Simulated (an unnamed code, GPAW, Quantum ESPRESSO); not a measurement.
# Monolayer H-TiS2: surface electronic structure, part 2 of 6

Wanted: the bands by layer, the work function or ionisation potential, and valence spectra of monolayer H-TiS2.

unnamed code, Quantum ESPRESSO 7.5 and GPAW 26.7.0; DFT, PBEsol, plane-wave PAW, default files, scalar-relativistic (the session's first sound run).

So far, gap on the k-mesh (eV): step 3 (relaxation) 0.708.

### 4. Bands by layer (continued)

A(k,E), total over k along the path and E. Zero: valence-band maximum.

Ten even steps from '_' (0.02 eV⁻¹) to '@' (4.22 eV⁻¹), each cell a mean:
```
----==----==----==##@@@@@@@@@@%%**++==--::..........::------
....::==++****##**++==------==++****++++============--......
::::::::................................::::::::::::::--::::
....______________..::::::::::....______________________....
::::....____....::::..........::::::..______________....::::
....::::::::::::..______________..::::::::::::::::::::::....
______..................................::::::::....________
....::::::--::::::--==++**++==------------------::::::::....
::::............::==++++++++++==--------==========::::::::::
________..::==++****++======++**++++++--::........--..______
....::--++======----==------==------..::::----------==::....
----====::::--::::::..______..::::::--..............::++==--
==++++======----..______________..::::==--------------==++==
**==----------::__________________..------==------::::::--**
==++==------::::::::....____....::::::--::....::::::::==++==
__........________..::::::::::..______..::::::....::::::..__
____________________________________________..::::..________
____________________________________________________________
____________________________________________________________
____________________________________________________________
____________________________________________________________
____________________________________________________________
```
Columns: k along the path (Å⁻¹) from 0 to 2.96; rows upwards: E (eV) from -7.37 to 3.57.

A(k,E), top over k along the path and E. Zero: valence-band maximum.

Ten even steps from '0' (0.00 eV⁻¹) to '9' (0.93 eV⁻¹), each cell a mean:
```
111122223689999753321000000111
000122345433333444321100000000
000000010001110000000000000000
000000000111221100000000000000
000000011111011111000000000000
000111111000000001111111111000
000011222211111111111111100000
122334444456765444444444332221
222111112456565443345555532222
001113467643334655542211242110
223465454232223333223333346422
557633422210000222421111123765
576566331000000013355433344565
854443320000000001345554443348
665433233211111233332123333566
111110000122222110012322234311
000000000000000000000122211000
000000000000000000000000000000
000000000000000000000000000000
000000000000000000000000000000
000000000000000000000000000000
000000000000000000000000000000
```
Columns: k along the path (Å⁻¹) from 0 to 2.96; rows upwards: E (eV) from -7.37 to 3.57.

A(k,E), middle over k along the path and E. Zero: valence-band maximum.

Ten even steps from '0' (0.01 eV⁻¹) to '9' (1.89 eV⁻¹), each cell a mean:
```
666555545899999976543222224666
123798998643334577777788875321
444322211111111111123444444544
221000001122222110000011111122
442111123211111232100000011244
223444321000000012333222334322
000111100000000000112222110000
011111000112332111111111111110
110000001233333221122111110111
000001234444444443321000010000
000112222233333211111111111000
111111112210000121100000001111
222222121000000011111122222222
211111210000000001211111111112
111111122110001122211000000111
000000000112221100001100001000
000000000000000000000000000000
000000000000000000000000000000
000000000000000000000000000000
000000000000000000000000000000
000000000000000000000000000000
000000000000000000000000000000
```
Columns: k along the path (Å⁻¹) from 0 to 2.96; rows upwards: E (eV) from -7.37 to 3.57.

Peaks of A(k,E) at the labelled points: for each region the eleven nearest the zero at most, each over 6 % of that point's highest, and the highest may be left out; weight and spread sum the levels within three half widths or 0.3 eV, so near peaks share levels. Peaks of the spectral function, the first 40 of 59 rows:

```
point  weight on  E (eV)  A (1/eV)  weight near the peak  rms spread of levels (eV)
    K      total   -3.27     3.673                     3                      0.141
    K      total   -2.53     2.097                     2                      0.273
    K      total   -1.99     1.929                     2                      0.273
    K      total   -0.47     1.693                     1                          0
    K      total    1.27     1.729                     1                          0
    K      total    2.21     1.756                     1                          0
    K        top   -3.29     1.108                 0.888                      0.137
    K        top   -2.53     0.595                 0.658                      0.269
    K        top   -1.99     0.707                 0.658                      0.269
    K        top   -0.47     0.448                 0.267                          0
    K        top    1.27      0.11                 0.059                          0
    K        top    2.21     0.069                 0.032                          0
    K     middle   -3.25     0.564                 0.469                      0.153
    K     middle   -2.53     0.582                 0.369                      0.179
    K     middle   -0.45     0.426                 0.243                          0
    K     middle    1.27     1.339                 0.793                          0
    K     middle    2.21     1.256                  0.72                          0
    K     middle    3.55     1.702                  1.35                       0.13
    Γ      total   -4.11     1.625                     1                          0
    Γ      total   -1.35      3.39                     2                          0
    Γ      total   -0.35     4.856                     3                      0.025
    Γ      total    1.79     1.755                     1                          0
    Γ      total    3.27      4.52                     4                      0.133
    Γ      total    3.43     4.515                     4                      0.133
    Γ        top   -4.11     0.406                 0.251                          0
    Γ        top   -1.35     0.566                 0.323                          0
    Γ        top   -0.35      1.22                 0.762                      0.027
    Γ        top    1.79     0.268                 0.145                          0
    Γ        top    3.45      1.03                 0.895                      0.133
    Γ     middle   -4.11     0.588                 0.361                          0
    Γ     middle   -1.35     1.561                 0.949                          0
    Γ     middle   -0.33     1.174                 0.697                      0.018
    Γ     middle    1.79     0.804                 0.467                          0
    Γ     middle    3.45     1.993                 1.729                      0.133
    M      total   -4.47     1.685                     1                          0
    M      total   -3.37     1.833                     1                          0
    M      total   -2.73     1.845                     1                          0
    M      total   -1.67     1.786                     1                          0
    M      total   -0.57     2.296                     2                      0.143
    M      total   -0.37     2.297                     2                      0.143
```

The DOS has structure finer than the step of the table below, so its rows give means over 1 eV, whole bins alone (the curve runs from -14.7 to 6.21 eV). Peaks (eV: height): total -2.8: 5.15, -0.3: 4.86, 3.0: 8.28, 4.4: 4.82; S 3p -2.8: 3.71, -1.7: 3.20, -1.1: 2.61, -0.3: 3.89; Ti 3d -1.1: 1.28, 0.8: 3.28, 3.0: 5.90, 4.4: 2.72; S 3s -11.5: 3.27, -10.8: 3.19; Ti 4s -12.7: 0.268, -12.4: 0.279, -12.1: 0.250, -3.8: 0.231.

* holds the states left over by the projection beside any projected weight of its own. Table of DOS by E, zero at the valence-band maximum; means over each step; values in states/eV/cell:

```
E (eV)    total     S 3p    Ti 3d     S 3s    Ti 4s   Ti 4p*
   -14        0        0        0        0        0        0
   -13    0.279  0.00613  0.00121    0.167    0.104   7.3e-4
   -12     1.37   0.0452   0.0418     1.06    0.199   0.0137
   -11     2.35   0.0390    0.195     2.08   0.0147   0.0151
   -10  0.00887   1.5e-5  0.00101  0.00783        0   8.9e-6
    -9        0        0        0        0        0        0
    -8        0        0        0        0        0        0
    -7        0        0        0        0        0        0
    -6        0        0        0        0        0        0
    -5   0.0283   0.0205  0.00290   4.3e-4  0.00389   5.6e-4
    -4     1.90     1.33    0.343   0.0442    0.147   0.0371
    -3     3.05     2.22    0.539    0.157   0.0863   0.0548
    -2     2.51     1.81    0.592   0.0283   0.0250   0.0507
    -1     2.48     1.67    0.743  0.00674  0.00582   0.0499
     0     2.04     1.71    0.278   0.0328   2.1e-4   0.0214
     1     1.83    0.241     1.50   0.0134   0.0137   0.0612
     2    0.422   0.0482    0.357  0.00229  0.00652  0.00712
     3     4.67     1.12     3.35   0.0620   0.0297    0.110
     4     2.84     1.04     1.63   0.0852   7.4e-5   0.0869
     5    0.223   0.0805    0.128   0.0104        0  0.00443
```

Sums over each group's atoms; a table of it gives point samples, which can step over narrow peaks. Table of DOS of the group by E, zero at the valence-band maximum; values in states/eV:

```
E (eV)  layer 1: S 3p  layer 3: S 3p  layer 2: Ti 3d  layer 1: S 3s  layer 3: S 3s  layer 2: Ti 4s
   -14              0              0               0              0              0               0
   -13        0.00139        0.00139          2.6e-4         0.0446         0.0446          0.0620
   -12         0.0206         0.0206          0.0286          0.414          0.414           0.220
   -11         0.0173         0.0173           0.215           1.02           1.02          4.5e-5
   -10              0              0               0              0              0               0
    -9              0              0               0              0              0               0
    -8              0              0               0              0              0               0
    -7              0              0               0              0              0               0
    -6              0              0               0              0              0               0
    -5         1.2e-5         1.2e-5               0              0              0          4.5e-6
    -4          0.741          0.741           0.341         0.0294         0.0294           0.197
    -3          0.958          0.958           0.377         0.0884         0.0884           0.111
    -2          0.846          0.846           0.448         0.0106         0.0106          0.0228
    -1           1.17           1.17           0.922        0.00307        0.00307          0.0110
     0           1.09           1.09           0.137        0.00919        0.00919               0
     1          0.146          0.146            2.01        0.00858        0.00858          0.0125
     2        0.00306        0.00306          0.0484         1.2e-4         1.2e-4         0.00122
     3          0.825          0.825            4.78         0.0427         0.0427          0.0453
     4          0.434          0.434            1.33         0.0306         0.0306               0
     5              0              0               0              0              0               0
     6        0.00266        0.00266          9.8e-4        0.00881        0.00881          0.0311
```

This run's widths, added to any smearing of the DOS itself: Gaussian 0.2 eV, Lorentzian 0.2 eV. The intensity by binding energy, zero at the valence-band maximum; values in % of the maximum within 13 eV:

```
binding energy (eV)  21.2 eV  40.8 eV  1486.7 eV  5950 eV  8047.8 eV
                 -1     2.54     1.92      0.667    0.208      0.173
                  0     63.1     33.3       16.2     4.16       3.25
                  1     84.1     83.7       18.5     4.10       3.05
                  2     68.9     58.8       16.9     4.70       3.81
                  3     76.4     61.0       25.5     12.0       11.0
                  4     51.4     41.2       15.4     6.69       6.12
                  5     2.97     2.47      0.978    0.468      0.434
                  6    0.998    0.990      0.449    0.277      0.265
                  7    0.547    0.702      0.410    0.315      0.309
                  8    0.353    0.717      0.543    0.482      0.478
                  9    0.249     1.12       1.03    0.989      0.986
                 10        -     3.99       4.00     3.96       3.96
                 11        -     82.7       84.9     84.6       84.6
                 12        -     33.8       39.9     40.3       40.4
                 13        -     6.29       7.87     8.11       8.17
                 14        -    0.829      0.898    0.895      0.897
```

Maxima picked by a test of local sharpness, so broad peaks and shoulders can be missing; peaks within 0.45 eV of a curve's cut are left out. Valence peaks, by row:

```
photon energy (eV)  binding energy (eV)  height (% of the maximum within 13 eV)  main shell  its share (%)
              21.2                 3.47                                    72.6        S 3p           78.8
              21.2                 2.77                                     100        S 3p          83.42
              21.2                 1.67                                   99.86        S 3p          75.17
              21.2                 1.12                                   89.39        S 3p          72.32
              21.2               0.2699                                    98.5        S 3p             86
              40.8                11.42                                   88.85        S 3s          86.39
              40.8                10.87                                   91.53        S 3s          77.84
              40.8                 3.52                                   65.88       Ti 3d          74.03
              40.8                 2.77                                   82.18       Ti 3d          62.98
              40.8                 1.62                                     100       Ti 3d           79.9
              40.8                 1.17                                   97.17       Ti 3d          82.53
              40.8               0.3199                                   69.39       Ti 3d          66.42
              1487                11.47                                     100        S 3s          98.14
              1487                10.87                                   91.85        S 3s          99.05
              1487                 3.62                                    18.9        S 3p          74.59
              1487                 2.77                                   33.95        S 3p          62.36
              1487                 1.67                                    22.5        S 3p          84.67
              1487                 1.07                                   19.25        S 3p          85.94
              1487               0.2699                                   25.31        S 3p          84.92
              5950                11.47                                     100        S 3s          98.61
              5950                10.87                                   91.62        S 3s          99.77
              5950                 3.82                                   7.476        S 3p             36
              5950                 2.82                                   16.24        S 3s          62.59
              5950                 1.72                                   5.471        S 3p          72.31
              5950               0.2699                                   7.159        S 3p           62.2
              8048                11.47                                     100        S 3s          98.59
              8048                10.87                                   91.57        S 3s           99.8
              8048                 3.82                                   6.758        S 3s          39.32
              8048                 2.82                                   14.99        S 3s          67.79
              8048                 1.72                                   4.238        S 3p          65.57
              8048               0.2699                                   5.792        S 3p             54
```

From the valence-band maximum. Planar mean, electrostatic potential against z:

```
z (Å)  planar mean, electrostatic potential (eV)
    0                                       6.74
    1                                       6.74
    2                                       6.74
    3                                       6.74
    4                                       6.74
    5                                       6.73
    6                                       6.35
    7                                      -1.53
    8                                      -5.29
    9                                      -9.25
   10                                      -5.24
   11                                      -1.70
   12                                       6.34
   13                                       6.73
   14                                       6.74
   15                                       6.74
   16                                       6.74
   17                                       6.74
```

The intensity has structure finer than the step of the table below, so its rows give means over 1 eV, whole bins alone (the curve runs from -14.7 to 1.41 eV). Peaks (eV: height): S K-beta -2.8: 99.9, -1.7: 97.4, -0.3: 93.2; S K-beta, E along x -1.7: 127; S K-beta, E along y -1.7: 127; S K-beta, E along z -2.8: 139, -0.2: 186; S L2,3 -11.5: 98.1, -10.8: 92.2.

Shapes are the site's partial DOS without matrix elements, which overweights lines from ligand s bands. Intensity against emission energy less the core level's binding energy, zero at the valence-band maximum; means over each step; values in % of the unpolarised maximum:

```
emission energy less the core level's binding energy (eV)  S K-beta  S K-beta, E along x  S K-beta, E along y  S K-beta, E along z  S L2,3  Ti L-alpha
                                                      -14     0.394                0.353                0.353                0.475   0.206       0.191
                                                      -13     0.844                0.603                0.603                 1.33    6.69       0.567
                                                      -12      2.22                 1.39                 1.39                 3.90    39.7        5.11
                                                      -11      2.10                 1.84                 1.84                 2.63    73.6        17.6
                                                      -10     0.940                0.936                0.936                0.949    2.36        2.07
                                                       -9      1.01                 1.02                 1.02                0.994   0.233       0.452
                                                       -8      1.37                 1.40                 1.40                 1.31   0.106       0.399
                                                       -7      2.11                 2.19                 2.19                 1.94  0.0638       0.516
                                                       -6      3.89                 4.14                 4.14                 3.40  0.0479       0.873
                                                       -5      12.6                 14.4                 14.4                 8.81  0.0852        3.06
                                                       -4      57.7                 62.4                 62.4                 48.2    1.62        35.0
                                                       -3      90.5                 82.6                 82.6                  106    5.54        54.3
                                                       -2      88.0                  105                  105                 53.5    1.27        63.9
                                                       -1      87.0                 99.0                 99.0                 63.1   0.384        77.9
                                                        0      65.6                 34.3                 34.3                  128    1.12        27.8
```

Recipe: projected DOS times atomic cross section and asymmetry factor (linear light, 10° from the polarisation), occupied states only, Fermi edge at 300 K, a Lorentzian width of 0.2 eV growing by 0 eV per eV of binding energy, and a resolution of 0.2 eV. Each atom is damped by exp[−depth/(λ cos θ)], θ = 75° from the normal, λ from the universal curve. Curves are cut 10 eV under the photon energy, above any shell that the free atom's threshold puts out of reach, or at the lower edge of the window: 9.9 eV at 21.2 eV, 14.7 eV at 40.8 eV, 14.7 eV at 1486.7 eV, 14.7 eV at 5950 eV and 14.7 eV at 8047.8 eV. A star in tables and legends marks shells that hold the states left over by the projection (1.1 % of the filled ones), a stand-in for orbitals that the files don't project on. Matrix elements of the solid and inelastic losses aren't modelled, nor non-dipole terms, which matter above 3 keV.

How the area divides among the shells (%):

```
shell  21.2 eV  40.8 eV  1486.7 eV  5950 eV  8047.8 eV
 S 3s      0.0     28.5       65.3     87.3       89.4
 S 3p     80.5     17.0       29.6      8.2        5.9
Ti 4s      0.2      0.7        2.4      4.2        4.6
Ti 3d     19.3     53.8        2.6      0.3        0.2
```

Cross sections used, in Mb an electron:

```
shell  21.2 eV  40.8 eV  1486.7 eV  5950 eV  8047.8 eV
 S 3s        -     0.21     9.8e-4   3.4e-5     1.5e-5
 S 3p      1.1     0.14     2.5e-4   2.5e-6     8.4e-7
Ti 4s    0.081    0.061     2.3e-4   1.0e-5     4.7e-6
Ti 3d      2.5      2.0     9.2e-5   3.0e-7     7.8e-8
```

Measured cost: 2.8 s on 8 threads of Intel Xeon at 2.60GHz (Ice Lake), shared host (unnamed code, SCF, states at listed k-points, fields at the nuclei and DOS, PBEsol, TiS2, 3 atoms, k-mesh 12×12×1, cutoff 420 eV).

(Part 2 of 6 ends here.)

[Logs are printed without paths, hosts, clocks, repeated set-up lines and the standing remarks that a program may print on its own settings, such as how far it seeks lower states.]

[Hosts, paths, dates, database ids (printed as entryN), source tags and the programs' standing remarks are cut or masked in the printed files.]

[Maps of the electrostatic potential energy from the unnamed code leave out the sawtooth potential of an applied field or a dipole correction, so their vacuum need not be flat; work functions include it.]
